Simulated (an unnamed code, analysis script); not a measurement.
# Stoner enhancement of the uniform spin susceptibility of bcc chromium without magnetic order

## Problem

Chromium orders antiferromagnetically, in a spin-density wave, up to slightly above room temperature. Its response to a uniform field is a separate matter: it tells how near the metal is to ferromagnetism and how large a spin background to expect in a susceptibility measurement. Consider the body-centred cubic metal with its magnetic order suppressed. The density of states at the Fermi level and the energies of two small fixed moments have been computed.

| quantity | symbol | value | unit | origin |
| --- | --- | --- | --- | --- |
| density of states at the Fermi level, both spins, broadened by the smearing | $N$ | 0.5989 | states/eV per cell | computed [1] |
| fixed moment per cell, point 1 | $M_1$ | 0.167 | μB | set in the calculation |
| free energy per cell there, less that at zero moment | $E_1$ | 13.91 | meV | computed [2] |
| fixed moment per cell, point 2 | $M_2$ | 0.333 | μB | set in the calculation |
| free energy per cell there, less that at zero moment | $E_2$ | 53.78 | meV | computed [2] |
| applied field | $B$ | 300 | T | field of the reference calculation |
| formula units in the cell | $n$ | 1 | – | from the cell |

[1] Computed: unnamed code, PBE, k mesh 19×19×19, no spin polarisation, smearing 0.05 eV.

[2] Computed: unnamed code, PBE, k mesh 19×19×19, total moment held fixed, smearing 0.05 eV.

Constants: $\mu_B$ = 5.7884×10⁻⁵ eV/T; $N_A$ = 6.0221×10²³ 1/mol; $\mu_B$ = 9.2740×10⁻²⁴ J/T; $e$ = 1.6022×10⁻¹⁹ C; $k_B$ = 1.3806×10⁻²³ J/K.

1. Derive the energy of a small uniform moment, and from it the exchange enhancement $S$ of the Pauli susceptibility.
2. Find the stiffness against a vanishing moment, the Stoner parameter $I$ and $S$.
3. Predict the moment in a field of 300 T with and without enhancement, and the molar spin susceptibility.
4. Find the bare electronic specific-heat coefficient that belongs to the same density of states.
5. Compare the moments with a self-consistent calculation in the field, and decide which enhancement to believe.

## Solution

### Band energy against exchange

Let $M$ be the moment per cell in Bohr magnetons, which is the number of up electrons less the number of down electrons. Starting from equal numbers, $M/2$ electrons move from down to up. The first approximation is a constant density of states, $N/2$ per spin, over the energies involved. The two Fermi levels then shift in opposite directions by

$$\delta=\frac{M/2}{N/2}=\frac{M}{N}.$$

With energies measured from the original Fermi level, filling the up states and emptying the down states costs

$$\int_0^{\delta}\frac N2\,\varepsilon\,d\varepsilon+\int_{-\delta}^{0}\frac N2\,(-\varepsilon)\,d\varepsilon=\frac{N\delta^2}{2}=\frac{M^2}{2N}.$$

The second approximation, Stoner's, is an exchange gain $IM^2/4$ with a constant $I$. Hence

$$E=aM^2,\qquad a=\frac{1}{2N}-\frac I4 .$$

A field adds $-\mu_B BM$. The minimum lies at $2aM=\mu_B B$, so

$$M=\frac{\mu_B B}{2a}=S\,\mu_B NB,\qquad S=\frac{1}{2Na}=\frac{1}{1-IN/2}.$$

For $I=0$ this is the Pauli result, $M_P=\mu_B NB$. The predicted moment depends on $a$ alone, whereas $S$ needs $N$ as well.

### Stiffness at vanishing moment

At finite moment the next even term enters, $E=aM^2+bM^4$, so $E/M^2$ is a straight line in $M^2$. The two points give

$$y_1=\frac{E_1}{M_1^2}=\frac{13.91}{0.167^2}=498.8\ \mathrm{meV}/\mu_B^2,$$

$$y_2=\frac{E_2}{M_2^2}=\frac{53.78}{0.333^2}=485.0\ \mathrm{meV}/\mu_B^2 .$$

The slope and the intercept are

$$b=\frac{y_2-y_1}{M_2^2-M_1^2}=\frac{-13.80}{0.08300}=-166\ \mathrm{meV}/\mu_B^4,$$

$$a=y_1-\frac{(y_2-y_1)M_1^2}{M_2^2-M_1^2}=498.8+\frac{0.3849}{0.08300}=503.4\ \mathrm{meV}/\mu_B^2 .$$

With $a$ converted to eV,

$$I=\frac2N-4a=\frac{2}{0.5989}-4\times0.5034=1.33\ \mathrm{eV},$$

$$S=\frac{1}{2Na}=\frac{1}{2\times0.5989\times0.5034}=1.66 .$$

The energy range behind these values matters later. At the first point the Fermi levels have shifted by $M_1/N\approx0.28$ eV, at the second by $M_2/N\approx0.56$ eV.

### Moment and susceptibility in the field

Without exchange,

$$M_P=\mu_B NB=5.7884\times10^{-5}\times0.5989\times300=0.0104\ \mu_B,$$

and with it

$$M=SM_P=1.66\times0.0104=0.0173\ \mu_B .$$

The quartic term changes the condition for the minimum to $2aM+4bM^3=\mu_B B$. One iteration, with the moment just found in the denominator, gives

$$M_q=\frac{\mu_B B}{2a+4bM^2}=\frac{17.37}{2\times503.4-0.1987}=0.0173\ \mu_B,$$

so this term is negligible here.

For one atom per cell, and with $1\ \mathrm{J/T^2}=0.1$ emu,

$$\chi=N_A\mu_B\frac MB=6.0221\times10^{23}\times9.2740\times10^{-24}\times\frac{0.0173}{300}\times0.1=32.2\times10^{-6}\ \mathrm{emu/mol}.$$

This is the spin part only. A measurement also contains the diamagnetic and the orbital (Van Vleck) parts, and in a transition metal the latter can rival the spin part.

### Specific heat from the same density of states

For constant $N$ the electronic heat capacity is

$$C=\int N(\varepsilon-\mu)\frac{\partial f}{\partial T}\,d\varepsilon=Nk_B^2T\int_{-\infty}^{\infty}\frac{x^2e^x}{(e^x+1)^2}\,dx,\qquad x=\frac{\varepsilon-\mu}{k_BT}.$$

The integrand is even. Integration by parts turns the integral into

$$4\int_0^\infty\frac{x\,dx}{e^x+1}=4\left(1-\frac1{2^2}+\frac1{3^2}-\dots\right)=4\cdot\frac{\pi^2}{12}=\frac{\pi^2}{3}.$$

Thus $C=\gamma T$. With $N$ converted from 1/eV to 1/J through $e$, and taken per mole,

$$\gamma=\frac{\pi^2}{3}k_B^2\frac{N}{e}N_A=\frac{\pi^2}{3}\,(1.3806\times10^{-23})^2\,\frac{0.5989}{1.6022\times10^{-19}}\times6.0221\times10^{23}=1.41\times10^{-3}\ \mathrm{J/(mol\,K^2)},$$

or 1.41 mJ/(mol K²). Exchange does not enter this coefficient as it enters $S$, and the electron–phonon enhancement is left out.

### Two energy windows

The reference is a computed moment, from a self-consistent run in the field with the same functional and the same mesh.

| quantity | this estimate | held against | unit | estimate less reference |
| --- | --- | --- | --- | --- |
| induced moment per cell, Pauli | 0.0104 | 0.0142 (a) | μB | −0.00380 (−27 %) |
| induced moment per cell, Stoner-enhanced | 0.0173 | 0.0142 (a) | μB | +0.00310 (+22 %) |
| induced moment per cell, with the quartic term | 0.0173 | 0.0142 (a) | μB | +0.00310 (+22 %) |

(a) Full calculation: unnamed code, PBE, k mesh 19×19×19, self-consistent run in a uniform Zeeman field of 300 T, smearing 0.05 eV.

The Pauli estimate is 27 % too low, since it leaves out exchange. The enhanced estimate is 22 % too high. Since both routes use one functional, they should agree for a vanishing moment.

They look at different energies, however. In the field run the Fermi levels shift by only $0.0142/0.5989\approx0.024$ eV, less than the smearing width of 0.05 eV. That run therefore responds to the same narrow window as $N$, while $a$ averages over several tenths of an eV. From $M\propto N/(1-IN/2)$ it follows that $d\ln M/d\ln N=S$, so a density of states roughly 15 % lower in the narrow window than in the wide one would account for the miss.

The full calculation confirms that the response depends on the window: when the field is raised fivefold, the moment per unit field grows by nearly a fifth. Both fixed moments lie beyond this rise, so the straight line through them misses it.

Two causes can produce such a difference. The Fermi level of chromium lies in the valley between the bonding and antibonding d peaks, which gives the right sign. The zone sampling can contribute as well: between neighbouring mesh points a d band changes by roughly some tenths of an eV, much more than the smearing, so few independent points determine $N$, and an error of ten percent or more is plausible. On a single mesh the two causes look alike. The field run shares this error, and its moment is no firmer than that.

The enhancement itself is less uncertain, because at fixed $I$ a relative error in $N$ reaches $S$ multiplied only by $S-1$. Within the narrow window it is $0.0142/0.0104=1.37$. Within the wide window, raising $N$ by about 15 % lowers $S=1/(2Na)$ from 1.66 to roughly 1.4. The same change brings $I$ down to roughly 0.9 eV, the usual size for a 3d metal, whereas 1.33 eV is suspiciously large. That the two windows now agree is no independent test, since $N$ was raised by just the amount that removes the miss at fixed $I$.

Exchange therefore enhances the uniform spin susceptibility of chromium by a factor of about 1.4 in this functional, with a Stoner parameter near 0.9 eV. For the moment at 300 T the self-consistent 0.0142 $\mu_B$ is to be preferred to the estimate of 0.0173 $\mu_B$, subject to the sampling error described above. The molar spin susceptibility scales with the moment, so it comes down from $32.2\times10^{-6}$ to about $26\times10^{-6}$ emu/mol. The metal is far from ferromagnetism; its antiferromagnetic order comes from a response at a finite wave vector, which the uniform susceptibility does not describe.

### Rule of thumb

Before a fixed-moment stiffness is combined with a density of states, compare the shift $M/N$ with the smearing width. If the shift is much larger, $N$ should be averaged over that shift, or the moment reduced until the two are alike. A smaller moment makes stiffness and $N$ consistent, but the sampling error of the narrow window remains until the mesh is made denser. Close to a magnetic instability even a small mismatch is serious, since an error in $N$ reaches the induced moment multiplied by $S$.

Measured cost of this study's runs, whether or not they are used above (unnamed code, SCF, Cr, 1 atom, k-mesh 19×19×19, cutoff 420 eV), on shared hosts:

| level | hardware | runs | wall time |
| --- | --- | --- | --- |
| PBE, spin-polarised | 2 threads of Arm Neoverse V1 | 1 | 3.8 s |
| PBE | 1 thread of Arm Neoverse V1 | 2 | 2.3 to 2.9 s each |
| PBE, spin-polarised | 1 thread of Arm Neoverse V1 | 13 | 4.9 to 6.2 s each |

[Starting structures of one or more of these runs were taken from the Crystallography Open Database.]
